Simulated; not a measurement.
# BP (F-43m) under biaxial strain in the (111) plane

Wanted: the shifts of the zone-centre modes of BP (F-43m) with strain.

Main program and level: unnamed code; DFT LDA, scalar-relativistic, plane waves, PAW; PAW set soft_1.

Report form: the programs' logs are mostly left out.

## 1. The structure

It takes space group F-43m (No. 216, cubic). The conventional cell has a = 4.538 Å, b = 4.538 Å, c = 4.538 Å, α = 90.00°, β = 90.00°, γ = 90.00°. Nearest to B lie 4 P at 1.97 Å. Nearest to P lie 4 B at 1.97 Å. Farther neighbours are not listed.

## 2. Bringing the structure to rest

The cell and atoms are relaxed, since residual forces and stress would shift the frequencies.

Contents of input.yaml:

```yaml
crystal:
  lattice:
    - [0.0, 2.269, 2.269]
    - [2.269, 0.0, 2.269]
    - [2.269, 2.269, 0.0]
  atoms:
    - { symbol: B, position: [0.0, 0.0, 0.0] }
    - { symbol: P, position: [0.75, 0.75, 0.75] }
kpoints:
  mp_grid: { grid: [10, 10, 10] }
hamiltonian:
  xc: lda
  pseudopotentials: { kind: paw, paw: { folder: soft_1 }, xc_functional: pbe }
scf:
  occupations: { method: gaussian, width: 0.02 }
output:
  forces: true
  stress: true
  eigenvalues: true
relax:
  adjacent_minimum: "off"
  f_tol: 0.005
  max_steps: 80
  cell: { stress_tol: 0.05 }
```

Started as:

```console
$ dft run input.yaml --threads 4 --pin off --max-ram 10240MiB --backend cpu --events-out ev --progress --plain --runs-dir out
```

It took 3.3 s on 4 threads of Arm Neoverse N1, shared host; peak memory 0.28 GiB; 12 s of CPU time.

The steps of the relaxation:

```
step  energy less that of the first step (eV)  largest force component (eV/Å)  pressure (GPa)  volume (Å³)
   1                                   0.0000                          0.0000           -5.21        23.36
   2                                  -0.0099                          0.0000           -2.38        22.96
   3                                  -0.0125                          0.0000            0.11        22.63
   4                                  -0.0125                          0.0000            0.00        22.64
  5*                                  -0.0121                          0.0000           -0.03        22.64
```

Relaxation steps marked * repeat the geometry before them on a plane-wave basis chosen anew for their cell, so energy and pressure can jump there.

Forces are held to the 24 operations that the run works with; a distortion that breaks them can't arise in this run.

```
conventional cell, symmetrised  before  after  change
                         a (Å)   4.538  4.491  -1.0 %
                         b (Å)   4.538  4.491  -1.0 %
                         c (Å)   4.538  4.491  -1.0 %
              volume (Å³/atom)   11.68  11.32  -3.1 %
```

Final coordinates:

```
B P
1.0
     0.00000    2.24541    2.24541
     2.24541    0.00000    2.24541
     2.24541    2.24541    0.00000
B P
1 1
Direct
  0.00000 0.00000 0.00000
  0.75000 0.75000 0.75000
```

This step gave:

```yaml
pressure: -0.02551 GPa
gap_on_the_k_mesh: 1.150 eV
volume_per_atom: 11.32 Å³
```

In this step the volume went from 11.68 to 11.32 Å³/atom.

## 3. Tight relaxation

Phonons need small forces and stress, so the relaxation is finished with tight tolerances on 12×12×12 k points.

Contents of input.yaml:

```yaml
crystal:
  lattice:
    - [0.0, 2.2454114928, 2.2454114928]
    - [2.2454114928, 0.0, 2.2454114928]
    - [2.2454114928, 2.2454114928, 0.0]
  atoms:
    - { symbol: B, position: [0.0, 0.0, 0.0] }
    - { symbol: P, position: [0.75, 0.75, 0.75] }
kpoints:
  mp_grid: { grid: [12, 12, 12] }
hamiltonian:
  xc: lda
  pseudopotentials: { kind: paw, paw: { folder: soft_1 }, xc_functional: pbe }
scf:
  occupations: { method: fixed }
output:
  forces: true
  stress: true
  eigenvalues: true
  write_density: true
  write_potential: true
  elf: true
  volumetric_format: npy
relax:
  adjacent_minimum: "off"
  f_tol: 0.001
  max_steps: 60
  cell: { stress_tol: 0.01 }
```

Elapsed: 3.5 s, on 4 threads; peak memory 0.29 GiB; 12 s of CPU time.

Little changed from the start: no atom moved by 0.005 Å and no cell edge by 0.1 %.

This step gave:

```
pressure          : 6.44e-5 GPa
gap on the k-mesh : 1.144 eV
```

Electrostatic potential energy in the ac plane of a cell with a along [110], b along [-110] and c along [001] of the cube at fractional y = 0.000, with atoms of B and P within 0.2 Å of it. With pseudopotentials it is smooth inside the atoms' cores, unlike the true potential.

Ten even steps from '_' (-40 eV) to '@' (13 eV), each cell a mean:
```
..--%%@@@@@@@@**::..--%%@@@@@@@@**::
++##@@@@@@@@@@%%**++##@@@@@@@@@@%%**
@@@@@@@@@@@@@@@@@@@@@@@@@@@@@@@@@@@@
@@@@@@@@@@@@@@@@@@@@@@@@@@@@@@@@@@@@
@@@@@@@@@@@@@@@@@@@@@@@@@@@@@@@@@@@@
@@@@@@@@@@@@@@@@@@@@@@@@@@@@@@@@@@@@
@@@@%%##****%%@@@@@@@@%%##****%%@@@@
@@@@##::__..++%%@@@@@@##::__..++%%@@
@@%%++______::##@@@@%%++______::##@@
%%%%++..____--##%%%%%%++..____--##%%
--++##++::--**##==--++##++::--**##==
..--##%%%%%%%%++....--##%%%%%%%%++..
```
Columns run along a (6.4 Å; values clipped at the 3rd and 97th percentile), rows up along c (4.5 Å), edges of the conventional cell, whose origin can differ from the input's. Atoms in or near the plane, at fractional coordinates: B at (0.50, 0.00), B at (0.00, 0.00), P at (0.75, 0.25), P at (0.25, 0.25).

ELF in the ac plane of a cell with a along [110], b along [-110] and c along [001] of the cube at fractional y = 0.000, with atoms of B and P within 0.2 Å of it. It is the smooth field of the valence electrons, not physical close to the nuclei.

Ten even steps from '_' (0.02) to '@' (0.93), each cell a mean:
```
..--++==::--++==....--++==::--++==..
++++--..____::==++++++--..____::==++
++==..______..--++++==..______..--++
::..__________..::::..__________..::
________..________________..________
____..--==--::________..--==--::____
__..--**##**++::____..--**##**++::__
..--++==----++==::..--++==----++==::
==**##::____++##++==**##::____++##++
**%%@@**..--%%@@##**%%@@**..--%%@@##
==%%@@@@**##@@@@**==%%@@@@**##@@@@**
__==%%%%**##%%##..__==%%%%**##%%##..
```
Columns run along a (6.4 Å), rows up along c (4.5 Å), edges of the conventional cell, whose origin can differ from the input's. Atoms in or near the plane, at fractional coordinates: B at (0.50, 0.00), B at (0.00, 0.00), P at (0.75, 0.25), P at (0.25, 0.25).

Valence density in the ac plane of a cell with a along [110], b along [-110] and c along [001] of the cube at fractional y = 0.000, with atoms of B and P within 0.2 Å of it. It is the smooth field of the valence electrons, not physical close to the nuclei.

Ten even steps from '_' (0.05 e/Å³) to '@' (0.87 e/Å³), each cell a mean:
```
****==::....--++##****==::....--++##
**==::______..--++**==::______..--++
--::..________..----::..________..--
....____________......____________..
____________________________________
______..::::..__________..::::..____
____::==**++--..______::==**++--..__
__..==**++**++::..__..==**++**++::..
::--**++..--**++::::--**++..--**++::
++**@@%%--++@@%%++++**@@%%--++@@%%++
##@@@@@@##%%@@@@%%##@@@@@@##%%@@@@%%
++%%##++==++**%%##++%%##++==++**%%##
```
Columns run along a (6.4 Å), rows up along c (4.5 Å), edges of the conventional cell, whose origin can differ from the input's. Atoms in or near the plane, at fractional coordinates: B at (0.50, 0.00), B at (0.00, 0.00), P at (0.75, 0.25), P at (0.25, 0.25).

The forces vanish by symmetry and the pressure is 0.000 GPa, within the tolerances set. The cell now holds 11.32 Å³/atom.

## 4. Modes at rest

The modes at rest are the reference of the series, and the response to a field gives the dielectric tensor and the Born charges.

input.yaml, the sections that differ from step 3:

```yaml
crystal:
  lattice:
    - [0.0, 2.24529122, 2.24529122]
    - [2.24529122, 0.0, 2.24529122]
    - [2.24529122, 2.24529122, 0.0]
  atoms:
    - { symbol: B, position: [0.0, 0.0, 0.0] }
    - { symbol: P, position: [0.75, 0.75, 0.75] }
output:
  eigenvalues: true
phonons:
  method: dfpt
  dielectric: true
  rigid_motions: translations
# kpoints, hamiltonian, scf: as in step 3
# relax: removed
```

Wall time 17 s (4 threads); peak memory 0.5 GiB; 62 s of CPU time.

Numbers from this step:

* sum-rule residual before enforcement: 2.55e-4 eV/Å²
* miss of the charge sum rule: 2.39e-5 e
* estimated error of the dielectric tensor: 0.02525
* estimated error of the Born charges: 0.005466 e
* point group: -43m
* highest optical mode at the zone centre (no LO-TO term): 820.9 cm⁻¹
* lowest optical zone-centre mode: 820.9 cm⁻¹
* mean high-frequency dielectric constant: 9.184
* largest Born charge (third of the trace): -0.6403 e
* mean static dielectric constant: 9.349
* top of the zone-centre spectrum with the field: 828.2 cm⁻¹

Without the LO-TO term. Patterns of degenerate modes are one choice out of their space. Modes at Γ, with each element's share of the kinetic energy:

```
mode  frequency (cm⁻¹)  symmetry  B %  P %
   1               0.0  acoustic   26   74
   2               0.0  acoustic   26   74
   3               0.0  acoustic   26   74
   4             820.9        T2   74   26
   5             820.9        T2   74   26
   6             820.9        T2   74   26
```

Displacements in mode 4 (820.9 cm⁻¹), the largest set to 1:
```
B1   0.00  1.00  0.34
P2   0.00 -0.35 -0.12
```

Optical modes at the zone centre, without and with the macroscopic field of the longitudinal modes; each column is sorted by frequency, so a row need not hold one and the same mode. Modes with and without the field, by row:

```
rank among optical modes  no field (cm⁻¹)  q along (1, 0, 0) (cm⁻¹)
                       1            820.9                     820.9
                       2            820.9                     820.9
                       3            820.9                     828.2
```

Born charge (rows field, columns displacement) (e), principal values of the symmetric part by kind of site:

```
atom  atoms with these values      low   middle     high     mean
  B1                        1  -0.6403  -0.6403  -0.6403  -0.6403
  P2                        1   0.6403   0.6403   0.6403   0.6403
```

In full for P2:

```
0.6403 0.0000 0.0000
0.0000 0.6403 0.0000
0.0000 0.0000 0.6403
```

High-frequency dielectric tensor:

```
9.18 0.00 0.00
0.00 9.18 0.00
0.00 0.00 9.18
```

Static dielectric tensor (ions relaxed, fixed cell):

```
9.35 0.00 0.00
0.00 9.35 0.00
0.00 0.00 9.35
```

Transverse modes. Infrared lines, with heights relative to the strongest:

```
position (cm⁻¹)  label  relative intensity
            821     T2                 100
```

Before it was imposed, the acoustic sum rule was missed by 2.6e-4 eV/Å² and the charge sum rule by 2.4e-5 e. Small misses are needed for a sound result but don't prove that mesh and cutoff are converged. The lowest optical mode is real, 821 cm⁻¹.

## 5. Relaxation of a member: biaxial strain of +4 % in the (111) plane

The cell takes a biaxial strain of +4 % in the (111) plane. The strained lengths are held, while the rest of the cell and the atoms relax.

Contents of input.yaml:

```yaml
crystal:
  lattice:
    - [-0.0687269391, 2.2663759297, 2.2663759297]
    - [2.2663759297, -0.0687269391, 2.2663759297]
    - [2.2663759297, 2.2663759297, -0.0687269391]
  atoms:
    - { symbol: B, position: [0.0009710783, 0.0009710783, 0.0009710783] }
    - { symbol: P, position: [0.7490289217, 0.7490289217, 0.7490289217] }
  conventional_axes: [[-1, 1, 0], [0, -1, 1], [1, 1, 1]]
kpoints:
  mp_grid: { grid: [12, 12, 12] }
hamiltonian:
  xc: lda
  pseudopotentials: { kind: paw, paw: { folder: soft_1 }, xc_functional: pbe }
scf:
  occupations: { method: gaussian, width: 0.02 }
output:
  forces: true
  stress: true
  eigenvalues: true
relax:
  adjacent_minimum: "off"
  f_tol: 0.001
  max_steps: 60
  cell: { stress_tol: 0.01, fix: [a, b, gamma] }
```

Wall time 11 s (4 threads); peak memory 0.35 GiB.

The steps of the relaxation:

```
step  energy less that of the first step (eV)  largest force component (eV/Å)  pressure (GPa)  volume (Å³)
   1                                   0.0000                          0.0335          -10.84        24.34
   2                                  -0.0002                          0.0014          -10.54        24.29
   3                                  -0.0002                          0.0036          -10.59        24.29
   4                                  -0.0002                          0.0003          -10.61        24.30
  5*                                  -0.0002                          0.0003          -10.62        24.30
```

Relaxation steps marked * repeat the geometry before them on a plane-wave basis chosen anew for their cell, so energy and pressure can jump there.

Forces are held to the 6 operations that the run works with; a distortion that breaks them can't arise in this run.

```
conventional cell, symmetrised  before  after  change
                         a (Å)   3.302  3.302  +0.0 %
                         b (Å)   3.302  3.302  +0.0 %
                         c (Å)   7.732  7.718  -0.2 %
              volume (Å³/atom)   12.17  12.15  -0.2 %
```

The relaxed structure:

```xyz
2
Lattice="-0.0714 2.2637 2.2637 2.2637 -0.0714 2.2637 2.2637 2.2637 -0.0714" Properties=species:S:1:pos:R:3 pbc="T T T"
B     0.0055    0.0055    0.0055
P     3.3365    3.3365    3.3365
```

Numbers from this step:

* pressure: -10.62 GPa
* gap on the k-mesh: 0.9465 eV
* volume per atom: 12.15 Å³

The largest force component left is 0.27 meV/Å.

## 6. Modes of this member: biaxial strain of +4 % in the (111) plane

The zone-centre modes follow for biaxial strain of +4 % in the (111) plane, with the response to a field.

input.yaml, the sections that differ from step 5:

```yaml
crystal:
  lattice:
    - [-0.0714034125, 2.2636994563, 2.2636994563]
    - [2.2636994563, -0.0714034125, 2.2636994563]
    - [2.2636994563, 2.2636994563, -0.0714034125]
  atoms:
    - { symbol: B, position: [0.0012355624, 0.0012355624, 0.0012355624] }
    - { symbol: P, position: [0.7487644376, 0.7487644376, 0.7487644376] }
scf:
  occupations: { method: fixed }
output:
  eigenvalues: true
phonons:
  method: dfpt
  dielectric: true
  rigid_motions: translations
# kpoints, hamiltonian: as in step 5
# relax: removed
```

It took 24 s on 4 threads; peak memory 0.63 GiB.

This step gave:

```yaml
sum_rule_residual_before_enforcement: 1.60e-5 eV/Å²
miss_of_the_charge_sum_rule: 0.001483 e
estimated_error_of_the_dielectric_tensor: 0.03088
estimated_error_of_the_born_charges: 0.006557 e
point_group: 3m
highest_optical_mode_at_the_zone_centre_no_lo_to_term: 801.9 cm⁻¹
lowest_optical_zone_centre_mode: 743.1 cm⁻¹
mean_high_frequency_dielectric_constant: 9.308
largest_born_charge_third_of_the_trace: -0.4087 e
mean_static_dielectric_constant: 9.380
top_of_the_zone_centre_spectrum_with_the_field: 803.1 cm⁻¹
```

Without the LO-TO term. Patterns of degenerate modes are one choice out of their space. Modes at Γ, with each element's share of the kinetic energy:

```
mode  frequency (cm⁻¹)  symmetry  B %  P %
   1               0.0  acoustic   26   74
   2               0.0  acoustic   26   74
   3               0.0  acoustic   26   74
   4             743.1         E   74   26
   5             743.1         E   74   26
   6             801.9        A1   74   26
```

Displacements in mode 5 (743.1 cm⁻¹), the largest set to 1:
```
B1   0.00  1.00 -1.00
P2   0.00 -0.35  0.35
```

Displacements in mode 6 (801.9 cm⁻¹), the largest set to 1:
```
B1   1.00  1.00  1.00
P2  -0.35 -0.35 -0.35
```

Transverse modes. Infrared lines, with heights relative to the strongest:

```
position (cm⁻¹)  label  relative intensity
            743      E                 100
            802     A1                  77
```

Without the LO-TO term the lowest optical mode is real, 743 cm⁻¹, and the highest lies at 801.9 cm⁻¹.

For the highest optical mode at the zone centre (no LO-TO term), step 4 gave 821 cm⁻¹; this run, with strain 4 %, gives 802 cm⁻¹ (-2 %).

## 7. Relaxation of a member: biaxial strain of -4 % in the (111) plane

The cell takes a biaxial strain of -4 % in the (111) plane. The strained lengths are held, while the rest of the cell and the atoms relax.

Contents of input.yaml:

```yaml
crystal:
  lattice:
    - [0.0701704249, 2.2256499962, 2.2256499962]
    - [2.2256499962, 0.0701704249, 2.2256499962]
    - [2.2256499962, 2.2256499962, 0.0701704249]
  atoms:
    - { symbol: B, position: [-0.001265853, -0.001265853, -0.001265853] }
    - { symbol: P, position: [0.751265853, 0.751265853, 0.751265853] }
  conventional_axes: [[-1, 1, 0], [0, -1, 1], [1, 1, 1]]
kpoints:
  mp_grid: { grid: [12, 12, 12] }
hamiltonian:
  xc: lda
  pseudopotentials: { kind: paw, paw: { folder: soft_1 }, xc_functional: pbe }
scf:
  occupations: { method: gaussian, width: 0.02 }
output:
  forces: true
  stress: true
  eigenvalues: true
relax:
  adjacent_minimum: "off"
  f_tol: 0.001
  max_steps: 60
  cell: { stress_tol: 0.01, fix: [a, b, gamma] }
```

The job ended after 9.8 s (4 threads; peak memory 0.33 GiB; 37 s of CPU time).

Relaxation path:

```
step  energy less that of the first step (eV)  largest force component (eV/Å)  pressure (GPa)  volume (Å³)
   1                                   0.0000                          0.0823           15.39        21.01
   2                                  -0.0006                          0.0345           14.81        21.06
   3                                  -0.0006                          0.0039           14.70        21.06
   4                                  -0.0006                          0.0001           14.74        21.06
  5*                                  -0.0007                          0.0001           14.74        21.06
```

Relaxation steps marked * repeat the geometry before them on a plane-wave basis chosen anew for their cell, so energy and pressure can jump there.

The run keeps the 6 symmetry operations that it works with, so distortions that break them were not tested.

```
conventional cell, symmetrised  before  after  change
                         a (Å)   3.048  3.048  +0.0 %
                         b (Å)   3.048  3.048  +0.0 %
                         c (Å)   7.831  7.851  +0.3 %
              volume (Å³/atom)   10.50  10.53  +0.3 %
```

Final coordinates:

```xyz
2
Lattice="0.0739 2.2294 2.2294 2.2294 0.0739 2.2294 2.2294 2.2294 0.0739" Properties=species:S:1:pos:R:3 pbc="T T T"
B    -0.0080   -0.0080   -0.0080
P     3.4075    3.4075    3.4075
```

This step gave:

| Item | Value |
| --- | --- |
| pressure | 14.74 GPa |
| gap on the k-mesh | 0.6509 eV |
| volume per atom | 10.53 Å³ |

The largest force component left is 0.050 meV/Å.

## 8. Modes of this member: biaxial strain of -4 % in the (111) plane

The zone-centre modes follow for biaxial strain of -4 % in the (111) plane, with the response to a field.

input.yaml, the sections that differ from step 7:

```yaml
crystal:
  lattice:
    - [0.0739400453, 2.2294196166, 2.2294196166]
    - [2.2294196166, 0.0739400453, 2.2294196166]
    - [2.2294196166, 2.2294196166, 0.0739400453]
  atoms:
    - { symbol: B, position: [-0.0017554529, -0.0017554529, -0.0017554529] }
    - { symbol: P, position: [0.7517554529, 0.7517554529, 0.7517554529] }
scf:
  occupations: { method: fixed }
output:
  eigenvalues: true
phonons:
  method: dfpt
  dielectric: true
  rigid_motions: translations
# kpoints, hamiltonian: as in step 7
# relax: removed
```

Wall time 22 s (4 threads); peak memory 0.59 GiB; 83 s of CPU time.

This step gave:

| Quantity | Value |
| --- | --- |
| sum-rule residual before enforcement | 3.11e-5 eV/Å² |
| miss of the charge sum rule | 0.002081 e |
| estimated error of the dielectric tensor | 0.03335 |
| estimated error of the Born charges | 0.006957 e |
| highest optical mode at the zone centre (no LO-TO term) | 894.1 cm⁻¹ |
| lowest optical zone-centre mode | 853.3 cm⁻¹ |
| mean high-frequency dielectric constant | 9.255 |
| largest Born charge (third of the trace) | -0.8719 e |
| mean static dielectric constant | 9.540 |
| top of the zone-centre spectrum with the field | 904.4 cm⁻¹ |

(Part 1 of 2 ends here.)

[Logs are printed without paths, hosts, clocks, repeated set-up lines and the standing remarks that a program may print on its own settings, such as how far it seeks lower states.]

[Hosts, paths, dates, database ids (printed as entryN), source tags and the programs' standing remarks are cut or masked in the printed files.]
